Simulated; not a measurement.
# Direct or indirect: InBiSe2S sheet (P3m1)

```
CELL_PARAMETERS angstrom
4.03680 0.00000 0.00000
2.01840 3.49597 0.00000
0.00000 0.00000 36.93388
ATOMIC_POSITIONS crystal
Bi 0.33333 0.33333 0.26006
In 0.66667 0.66667 0.36448
Se 0.00000 0.00000 0.31475
Se 0.66667 0.66667 0.21588
S 0.33333 0.33333 0.39552
```

Method: PBE, independent particles, without spin-orbit coupling, line width 0.05 eV (Gaussian). The band structure gives a fundamental gap of 1.11 eV. The spectrum of vertical transitions near the edge:

```csv
E (eV),"absorbance (%), E ∥ xy"
0.66,0.00
0.78,0.00
0.90,0.00
1.02,0.00
1.14,0.00
1.26,0.00
1.38,0.00
1.50,0.08
1.62,3.64
1.74,7.46
1.86,5.97
1.98,16.31
2.10,22.79
2.22,19.85
2.34,12.55
2.46,11.90
2.58,12.76
2.70,14.54
2.82,14.27
```

(1) Is the gap direct or indirect, and about where do vertical transitions set in?

Results:

(1) Indirect, by the band path, whose least direct gap is 1.49 eV. The curves fit this: they stay near zero above 1.11 eV and rise only from about 1.5 eV, though a forbidden direct transition would look alike. Lines are broadened by 0.05 eV, which spreads the edge, and phonons, which would give weak absorption from the fundamental gap up, are left out.

Note: cells built here by substitution need not match a known phase.

Wall times of the underlying runs (PBE, InBiSe2S, 5 atoms, k-mesh 8×8×1, cutoff 420 eV), all on 4 threads of Arm Neoverse V2, shared host:

| run | dense mesh | wall time |
| --- | --- | --- |
| cell relaxation | – | 28 s |
| SCF and bands | – | 19 s |
| SCF and optical response | 12×12×1 | 1.8 min |

[Logs are printed without paths, hosts, clocks, repeated set-up lines and the standing remarks that a program may print on its own settings, such as how far it seeks lower states.]
